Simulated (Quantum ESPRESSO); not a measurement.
**The states of the two spins in CrB2**

Wanted: the exchange-split electronic structure of CrB2.

Main program and level: Quantum ESPRESSO 7.5; PBE; plane waves with GBRV 1.5 PBE potentials, no spin-orbit coupling.

## (1) The structure

Symmetry: P6/mmm, No. 191, hexagonal system. The conventional cell has a = 2.970 Å, b = 2.970 Å, c = 3.070 Å, α = 90.00°, β = 90.00°, γ = 120.00°. Cr has 12 B at 2.30 Å nearest. B has 3 B at 1.71 Å and 6 Cr at 2.30 Å nearest. Farther neighbours are not listed.

The cell comes from the Crystallography Open Database.

## (2) The magnetic state

This state came out lowest in a comparison of starts that is told elsewhere.

pw.in reads:

```
&CONTROL
  calculation = 'scf'
  prefix = 'pwscf'
  outdir = './tmp'
  pseudo_dir = './pseudo'
  disk_io = 'low'
/
&SYSTEM
  ibrav = 0
  celldm(1) = 8
  nat = 6
  ntyp = 3
  ecutwfc = 40
  ecutrho = 280
  nbnd = 33
  occupations = 'smearing'
  smearing = 'fd'
  degauss = 0.00367493
  nspin = 2
  starting_magnetization(1) = 0.1786
  starting_magnetization(2) = -0.1786
  starting_magnetization(3) = 0
/
&ELECTRONS
  conv_thr = 1.2d-08
  electron_maxstep = 150
  mixing_beta = 0.3
/
ATOMIC_SPECIES
Cr1    51.9961 cr_pbe_v1.5.uspp.F.UPF
Cr2    51.9961 cr_pbe_v1.5.uspp.F.UPF
B      10.8100 b_pbe_v1.4.uspp.F.UPF
CELL_PARAMETERS alat
   0.7015608237673    0.0000000000000    0.0000000000000
  -0.7015608237673    1.2151389913461    0.0000000000000
   0.0000000000000    0.0000000000000    0.7251824003251
ATOMIC_POSITIONS crystal
Cr1     0.0000000000    0.0000000000    0.0000000000
Cr2     0.0000000000    0.5000000000    0.0000000000
B       0.3333333333    0.3333333334    0.5000000000
B       0.3333333333    0.8333333333    0.5000000000
B       0.6666666667    0.1666666666    0.5000000000
B       0.6666666667    0.6666666666    0.5000000000
K_POINTS automatic
14 7 12 0 0 0
```

On the command line:

```console
$ OMP_NUM_THREADS=1 mpirun -n 4 pw.x -nk 4 -in pw.in > pw.out
```

The program printed:

```text
Program PWSCF v.7.5 starts

     Message from routine setup:
     using ibrav=0 with symmetry is DISCOURAGED, use correct ibrav instead

     K-points division:     npool     =       4
     Subspace diagonalization in iterative solution of the eigenvalue problem:

     bravais-lattice index     =            0
     lattice parameter (alat)  =       8.0000  a.u.
     unit-cell volume          =     316.5254 (a.u.)^3
     number of atoms/cell      =            6
     number of atomic types    =            3
     number of electrons       =        40.00
     number of Kohn-Sham states=           33
     kinetic-energy cutoff     =      40.0000  Ry
     charge density cutoff     =     280.0000  Ry
     scf convergence threshold =      1.2E-08
     mixing beta               =       0.3000
     number of iterations used =            8  plain     mixing
     Exchange-correlation=  SLA  PW   PBX  PBC
                           (   1   4   3   4   0   0   0)

     celldm(1)=   8.000000  celldm(2)=   0.000000  celldm(3)=   0.000000
     celldm(4)=   0.000000  celldm(5)=   0.000000  celldm(6)=   0.000000

     crystal axes: (cart. coord. in units of alat)
               a(1) = (   0.701561   0.000000   0.000000 )
               a(2) = (  -0.701561   1.215139   0.000000 )
               a(3) = (   0.000000   0.000000   0.725182 )

     reciprocal axes: (cart. coord. in units 2 pi/alat)
               b(1) = (  1.425393  0.822951 -0.000000 )
               b(2) = (  0.000000  0.822951  0.000000 )
               b(3) = (  0.000000 -0.000000  1.378963 )

     PseudoPot. # 1 for Cr read from file:
     cr_pbe_v1.5.uspp.F.UPF
     Pseudo is Ultrasoft + core correction, Zval = 14.0

     PseudoPot. # 2 for Cr read from file:
     cr_pbe_v1.5.uspp.F.UPF
     Pseudo is Ultrasoft + core correction, Zval = 14.0

     PseudoPot. # 3 for B  read from file:
     b_pbe_v1.4.uspp.F.UPF
     Pseudo is Ultrasoft + core correction, Zval =  3.0

     atomic species   valence    mass     pseudopotential
     Cr1              14.00    51.99610     Cr( 1.00)
     Cr2              14.00    51.99610     Cr( 1.00)
     B                 3.00    10.81000     B ( 1.00)

     Starting magnetic structure
     atomic species   magnetization
     Cr1             0.179
     Cr2            -0.179
     B               0.000

      8 Sym. Ops., with inversion, found

   Cartesian axes

     site n.     atom                  positions (alat units)
         1        Cr1    tau(   1) = (   0.0000000   0.0000000   0.0000000  )
         2        Cr2    tau(   2) = (  -0.3507804   0.6075695   0.0000000  )
         3        B      tau(   3) = (  -0.0000000   0.4050463   0.3625912  )
         4        B      tau(   4) = (  -0.3507804   1.0126158   0.3625912  )
         5        B      tau(   5) = (   0.3507804   0.2025232   0.3625912  )
         6        B      tau(   6) = (   0.0000000   0.8100927   0.3625912  )

     number of k points=   224  Fermi-Dirac smearing, width (Ry)=  0.0037

     Number of k-points >= 100: set verbosity='high' to print them.

     Dense  grid:    25033 G-vectors     FFT dimensions: (  30,  60,  32)

     Smooth grid:    10819 G-vectors     FFT dimensions: (  24,  45,  24)

     Check: negative core charge=   -0.000006
     Generating pointlists ...
     new r_m :   0.2242 (alat units)  1.7940 (a.u.) for type    1
     new r_m :   0.2242 (alat units)  1.7940 (a.u.) for type    2
     new r_m :   0.1671 (alat units)  1.3367 (a.u.) for type    3

     Initial potential from superposition of free atoms

     starting charge      37.9988, renormalised to      40.0000

     negative rho (up, down):  1.827E-03 1.827E-03
     Starting wfcs are   36 randomized atomic wfcs

     Self-consistent Calculation

     iteration #  1     ecut=    40.00 Ry     beta= 0.30
     Davidson diagonalization with overlap
     ethr =  1.00E-02,  avg # of iterations =  4.0

     negative rho (up, down):  2.316E-03 2.317E-03

     total energy              =    -374.48387021 Ry
     estimated scf accuracy    <       7.84976174 Ry

     total magnetization       =     0.00 Bohr mag/cell
     absolute magnetization    =     1.62 Bohr mag/cell

     iteration #  2     ecut=    40.00 Ry     beta= 0.30
     Davidson diagonalization with overlap
     ethr =  1.00E-02,  avg # of iterations =  2.7

     negative rho (up, down):  1.954E-03 1.954E-03

     total energy              =    -376.08128583 Ry
     estimated scf accuracy    <       3.86820039 Ry

     total magnetization       =     0.00 Bohr mag/cell
     absolute magnetization    =     3.63 Bohr mag/cell

     [... further iterations left out ...]

     iteration # 14     ecut=    40.00 Ry     beta= 0.30
     Davidson diagonalization with overlap
     ethr =  1.51E-10,  avg # of iterations =  2.1

     negative rho (up, down):  1.729E-03 1.729E-03

     total energy              =    -376.71798534 Ry
     estimated scf accuracy    <       0.00000002 Ry

     total magnetization       =     0.00 Bohr mag/cell
     absolute magnetization    =     3.00 Bohr mag/cell

     iteration # 15     ecut=    40.00 Ry     beta= 0.30
     Davidson diagonalization with overlap
     ethr =  5.04E-11,  avg # of iterations =  2.0

     negative rho (up, down):  1.729E-03 1.729E-03

     Magnetic moment per site  (integrated on atomic sphere of radius R)
     atom   1 (R=0.224)  charge= 11.8105  magn=  1.2915
     atom   2 (R=0.224)  charge= 11.8104  magn= -1.2914
     atom   3 (R=0.167)  charge=  1.3357  magn=  0.0078
     atom   4 (R=0.167)  charge=  1.3357  magn= -0.0078
     atom   5 (R=0.167)  charge=  1.3357  magn= -0.0078
     atom   6 (R=0.167)  charge=  1.3357  magn=  0.0078

     End of self-consistent calculation

     Number of k-points >= 100: set verbosity='high' to print the bands.

     the Fermi energy is    16.5320 ev

!    total energy              =    -376.71798538 Ry
     estimated scf accuracy    <          3.7E-09 Ry
     smearing contrib. (-TS)   =      -0.00193142 Ry
     internal energy E=F+TS    =    -376.71605395 Ry

     The total energy is F=E-TS. E is the sum of the following terms:
     one-electron contribution =    -138.61049009 Ry
     hartree contribution      =      91.85693273 Ry
     xc contribution           =     -57.23052863 Ry
     ewald contribution        =    -272.73196797 Ry

     total magnetization       =     0.00 Bohr mag/cell
     absolute magnetization    =     3.00 Bohr mag/cell

     convergence has been achieved in  15 iterations

=------------------------------------------------------------------------------=
   JOB DONE.
=------------------------------------------------------------------------------=
```

Run time: 3.4 min. Hardware: 4 MPI ranks of Arm Neoverse N1, shared host; peak memory 0.62 GiB.

Spin moment in the atom's sphere by atom:

```csv
atom,spin moment in the atom's sphere (μB)
Cr1,1.29
Cr2,-1.29
B3,0.01
B4,-0.01
B5,-0.01
B6,0.01
```

Read from the output:

| Item | Value |
| --- | --- |
| smearing term TS | 0.02628 eV |
| magnetization | 0 μB |
| absolute magnetization | 3 μB |
| final state | antiferromagnetic |

## (3) Projected density of states

projwfc.in reads:

```
&PROJWFC
  prefix = 'pwscf'
  outdir = './tmp'
  filpdos = 'pdos'
  ngauss = 0
  degauss = 0.01
  DeltaE = 0.05
  Emin = 7.53
  Emax = 21.53
/
```

On the command line:

```console
$ OMP_NUM_THREADS=1 mpirun -n 4 projwfc.x -nk 4 -in projwfc.in > projwfc.out
```

The program printed:

```text
[banner, memory and clock lines left out]
Program PROJWFC v.7.5 starts

     [... lines left out ...]
     IMPORTANT: XC functional enforced from input :
     Exchange-correlation= PBE
                           (   1   4   3   4   0   0   0)
     Any further DFT definition will be discarded
     Please, verify this is what you really want

     G-vector sticks info

     Check: negative core charge=   -0.000006

     negative rho (up, down):  1.729E-03 1.729E-03

     Gaussian broadening (read from input): ngauss,degauss=   0    0.010000

     Calling projwave ....

  Problem Sizes
  natomwfc =           36
  nbnd     =           33
  nkstot   =          448
  npwx     =         1374
  nkb      =           68

     Atomic states used for projection
     (read from pseudopotential files):

     state #   1: atom   1 (Cr1), wfc  1 (l=0 m= 1)
     state #   2: atom   1 (Cr1), wfc  2 (l=1 m= 1)
     state #   3: atom   1 (Cr1), wfc  2 (l=1 m= 2)
     state #   4: atom   1 (Cr1), wfc  2 (l=1 m= 3)
     state #   5: atom   1 (Cr1), wfc  3 (l=0 m= 1)
     state #   6: atom   1 (Cr1), wfc  4 (l=2 m= 1)
     state #   7: atom   1 (Cr1), wfc  4 (l=2 m= 2)
     state #   8: atom   1 (Cr1), wfc  4 (l=2 m= 3)
     state #   9: atom   1 (Cr1), wfc  4 (l=2 m= 4)
     state #  10: atom   1 (Cr1), wfc  4 (l=2 m= 5)
     state #  11: atom   2 (Cr2), wfc  1 (l=0 m= 1)
     state #  12: atom   2 (Cr2), wfc  2 (l=1 m= 1)
     state #  13: atom   2 (Cr2), wfc  2 (l=1 m= 2)
     state #  14: atom   2 (Cr2), wfc  2 (l=1 m= 3)
     state #  15: atom   2 (Cr2), wfc  3 (l=0 m= 1)
     state #  16: atom   2 (Cr2), wfc  4 (l=2 m= 1)
     state #  17: atom   2 (Cr2), wfc  4 (l=2 m= 2)
     state #  18: atom   2 (Cr2), wfc  4 (l=2 m= 3)
     state #  19: atom   2 (Cr2), wfc  4 (l=2 m= 4)
     state #  20: atom   2 (Cr2), wfc  4 (l=2 m= 5)
     state #  21: atom   3 (B  ), wfc  1 (l=0 m= 1)
     state #  22: atom   3 (B  ), wfc  2 (l=1 m= 1)
     state #  23: atom   3 (B  ), wfc  2 (l=1 m= 2)
     state #  24: atom   3 (B  ), wfc  2 (l=1 m= 3)
     state #  25: atom   4 (B  ), wfc  1 (l=0 m= 1)
     state #  26: atom   4 (B  ), wfc  2 (l=1 m= 1)
     state #  27: atom   4 (B  ), wfc  2 (l=1 m= 2)
     state #  28: atom   4 (B  ), wfc  2 (l=1 m= 3)
     state #  29: atom   5 (B  ), wfc  1 (l=0 m= 1)
     state #  30: atom   5 (B  ), wfc  2 (l=1 m= 1)
     state #  31: atom   5 (B  ), wfc  2 (l=1 m= 2)
     state #  32: atom   5 (B  ), wfc  2 (l=1 m= 3)
     state #  33: atom   6 (B  ), wfc  1 (l=0 m= 1)
     state #  34: atom   6 (B  ), wfc  2 (l=1 m= 1)
     state #  35: atom   6 (B  ), wfc  2 (l=1 m= 2)
     state #  36: atom   6 (B  ), wfc  2 (l=1 m= 3)

 [... projections of the bands left out ...]

Lowdin Charges:

     Atom #   1: total charge =  12.9012, s =  2.2449, p =  5.9908, d =  4.6654,
                 spin up      =   7.1850, s =  1.1278,
                 spin up      =   7.1850, p =  2.9958, pz=  0.9983, px=  0.9987, py=  0.9988,
                 spin up      =   7.1850, d =  3.0613, dz2=  0.8581, dxz=  0.4784, dyz=  0.5087, dx2-y2=  0.5979, dxy=  0.6182,
                 spin down    =   5.7162, s =  1.1171,
                 spin down    =   5.7162, p =  2.9950, pz=  0.9980, px=  0.9986, py=  0.9985,
                 spin down    =   5.7162, d =  1.6041, dz2=  0.2016, dxz=  0.3734, dyz=  0.3798, dx2-y2=  0.3774, dxy=  0.2719,
                 polarization =   1.4688, s =  0.0108, p =  0.0008, d =  1.4572,
     Atom #   2: total charge =  12.9011, s =  2.2449, p =  5.9908, d =  4.6654,
                 spin up      =   5.7162, s =  1.1171,
                 spin up      =   5.7162, p =  2.9950, pz=  0.9980, px=  0.9986, py=  0.9985,
                 spin up      =   5.7162, d =  1.6041, dz2=  0.2016, dxz=  0.3734, dyz=  0.3798, dx2-y2=  0.3774, dxy=  0.2719,
                 spin down    =   7.1849, s =  1.1278,
                 spin down    =   7.1849, p =  2.9958, pz=  0.9983, px=  0.9987, py=  0.9988,
                 spin down    =   7.1849, d =  3.0613, dz2=  0.8581, dxz=  0.4784, dyz=  0.5087, dx2-y2=  0.5979, dxy=  0.6182,
                 polarization =  -1.4687, s = -0.0108, p = -0.0008, d = -1.4572,
     Atom #   3: total charge =   3.5049, s =  0.7670, p =  2.7380, d =  0.0000,
                 spin up      =   1.7637, s =  0.3849,
                 spin up      =   1.7637, p =  1.3788, pz=  0.4715, px=  0.4589, py=  0.4484,
                 spin up      =   1.7637, d =  0.0000, dz2=  0.0000, dxz=  0.0000, dyz=  0.0000, dx2-y2=  0.0000, dxy=  0.0000,
                 spin down    =   1.7412, s =  0.3821,
                 spin down    =   1.7412, p =  1.3592, pz=  0.4560, px=  0.4480, py=  0.4552,
                 spin down    =   1.7412, d =  0.0000, dz2=  0.0000, dxz=  0.0000, dyz=  0.0000, dx2-y2=  0.0000, dxy=  0.0000,
                 polarization =   0.0225, s =  0.0028, p =  0.0196, d =  0.0000,
     Atom #   4: total charge =   3.5049, s =  0.7670, p =  2.7380, d =  0.0000,
                 spin up      =   1.7412, s =  0.3821,
                 spin up      =   1.7412, p =  1.3592, pz=  0.4560, px=  0.4480, py=  0.4552,
                 spin up      =   1.7412, d =  0.0000, dz2=  0.0000, dxz=  0.0000, dyz=  0.0000, dx2-y2=  0.0000, dxy=  0.0000,
                 spin down    =   1.7637, s =  0.3849,
                 spin down    =   1.7637, p =  1.3788, pz=  0.4715, px=  0.4589, py=  0.4484,
                 spin down    =   1.7637, d =  0.0000, dz2=  0.0000, dxz=  0.0000, dyz=  0.0000, dx2-y2=  0.0000, dxy=  0.0000,
                 polarization =  -0.0225, s = -0.0028, p = -0.0196, d =  0.0000,
     Atom #   5: total charge =   3.5049, s =  0.7670, p =  2.7380, d =  0.0000,
                 spin up      =   1.7412, s =  0.3821,
                 spin up      =   1.7412, p =  1.3592, pz=  0.4560, px=  0.4480, py=  0.4552,
                 spin up      =   1.7412, d =  0.0000, dz2=  0.0000, dxz=  0.0000, dyz=  0.0000, dx2-y2=  0.0000, dxy=  0.0000,
                 spin down    =   1.7637, s =  0.3849,
                 spin down    =   1.7637, p =  1.3788, pz=  0.4715, px=  0.4589, py=  0.4484,
                 spin down    =   1.7637, d =  0.0000, dz2=  0.0000, dxz=  0.0000, dyz=  0.0000, dx2-y2=  0.0000, dxy=  0.0000,
                 polarization =  -0.0225, s = -0.0028, p = -0.0196, d =  0.0000,
     Atom #   6: total charge =   3.5049, s =  0.7670, p =  2.7380, d =  0.0000,
                 spin up      =   1.7637, s =  0.3849,
                 spin up      =   1.7637, p =  1.3788, pz=  0.4715, px=  0.4589, py=  0.4484,
                 spin up      =   1.7637, d =  0.0000, dz2=  0.0000, dxz=  0.0000, dyz=  0.0000, dx2-y2=  0.0000, dxy=  0.0000,
                 spin down    =   1.7412, s =  0.3821,
                 spin down    =   1.7412, p =  1.3592, pz=  0.4560, px=  0.4480, py=  0.4552,
                 spin down    =   1.7412, d =  0.0000, dz2=  0.0000, dxz=  0.0000, dyz=  0.0000, dx2-y2=  0.0000, dxy=  0.0000,
                 polarization =   0.0225, s =  0.0028, p =  0.0196, d =  0.0000,
     Spilling Parameter:   0.0044
```

Run time: 7.4 s. Hardware: 4 MPI ranks; peak memory 0.35 GiB; 34 s of CPU time.

The density of states has structure finer than the step of the table below, so its rows give means over 0.5 eV, whole bins alone (the curve runs from -9.00 to 5.05 eV). Peaks (eV: height): up = down -3.95: 2.54, -0.50: 2.19, 0.95: 2.71, 1.55: 2.9; Cr1 d up = Cr2 d down -3.95: 0.671, -0.50: 1.57, 0.05: 0.98; Cr1 d down -3.90: 0.391, 0.95: 1.49, 1.55: 1.7; Cr2 d up -3.90: 0.391, 0.95: 1.49, 1.55: 1.7; B3 p up -6.00: 0.233, -5.60: 0.214, -5.15: 0.269, -3.95: 0.36.

Gaussian broadening of 0.136 eV on the SCF mesh. The density of states by energy, zero at the Fermi level; means over each step; values in states/eV/cell:

| energy (eV) | up = down | Cr1 d up = Cr2 d down | Cr1 d down | Cr2 d up | B3 p up | B3 p down |
| --- | --- | --- | --- | --- | --- | --- |
| -8.5 | 0.638 | 0.0389 | 0.0294 | 0.0294 | 0.0967 | 0.0978 |
| -8.0 | 0.636 | 0.0449 | 0.0331 | 0.0331 | 0.0995 | 0.100 |
| -7.5 | 0.597 | 0.0449 | 0.0325 | 0.0325 | 0.0974 | 0.0979 |
| -7.0 | 0.725 | 0.0598 | 0.0426 | 0.0426 | 0.124 | 0.123 |
| -6.5 | 0.811 | 0.0731 | 0.0511 | 0.0511 | 0.141 | 0.145 |
| -6.0 | 1.07 | 0.119 | 0.0795 | 0.0795 | 0.191 | 0.185 |
| -5.5 | 1.11 | 0.151 | 0.0944 | 0.0944 | 0.195 | 0.194 |
| -5.0 | 1.42 | 0.212 | 0.132 | 0.132 | 0.240 | 0.255 |
| -4.5 | 1.61 | 0.289 | 0.170 | 0.170 | 0.264 | 0.278 |
| -4.0 | 2.12 | 0.552 | 0.314 | 0.314 | 0.305 | 0.296 |
| -3.5 | 1.41 | 0.464 | 0.299 | 0.299 | 0.174 | 0.134 |
| -3.0 | 1.15 | 0.476 | 0.280 | 0.280 | 0.0982 | 0.0787 |
| -2.5 | 0.856 | 0.386 | 0.237 | 0.237 | 0.0557 | 0.0459 |
| -2.0 | 0.763 | 0.340 | 0.265 | 0.265 | 0.0312 | 0.0337 |
| -1.5 | 0.544 | 0.301 | 0.162 | 0.162 | 0.0180 | 0.0157 |
| -1.0 | 1.11 | 0.693 | 0.268 | 0.268 | 0.0334 | 0.0275 |
| -0.5 | 1.92 | 1.32 | 0.377 | 0.377 | 0.0421 | 0.0491 |
| 0.0 | 1.52 | 0.852 | 0.452 | 0.452 | 0.0394 | 0.0513 |
| 0.5 | 1.71 | 0.648 | 0.781 | 0.781 | 0.0587 | 0.0615 |
| 1.0 | 2.49 | 0.663 | 1.35 | 1.35 | 0.0886 | 0.106 |
| 1.5 | 2.63 | 0.591 | 1.50 | 1.50 | 0.108 | 0.109 |
| 2.0 | 1.39 | 0.365 | 0.605 | 0.605 | 0.0721 | 0.0921 |
| 2.5 | 1.17 | 0.243 | 0.547 | 0.547 | 0.0565 | 0.0710 |
| 3.0 | 0.987 | 0.135 | 0.454 | 0.454 | 0.0691 | 0.0702 |
| 3.5 | 0.800 | 0.121 | 0.220 | 0.220 | 0.0771 | 0.0915 |
| 4.0 | 0.625 | 0.0851 | 0.159 | 0.159 | 0.0734 | 0.0704 |
| 4.5 | 0.543 | 0.0652 | 0.128 | 0.128 | 0.0767 | 0.0625 |

## (4) Results

```
state                      : antiferromagnetic
largest moment in a sphere : 1.29 μB
```

In words: Distinct peaks of the density of states (up = down) stand at -6.00, -3.95, -0.50, 0.95 and 1.55 eV; the one at 1.55 eV is strongest. These are Kohn–Sham states without spin–orbit coupling, on the mesh of the self-consistent run. The moments are opposed on like sites, so the totals of the two spins are equal and the projections on single atoms show the splitting.

[Logs and program files are shortened in this print: banners, set-up blocks, solver, clock and traceback lines can be left out without a mark of their own.]

[Logs are printed without paths, hosts, clocks, repeated set-up lines and the standing remarks that a program may print on its own settings, such as how far it seeks lower states.]

[Hosts, paths, dates, database ids (printed as entryN), source tags and the programs' standing remarks are cut or masked in the printed files.]

[Where a cell is said to come from a database of computed structures, the database is the Materials Project.]
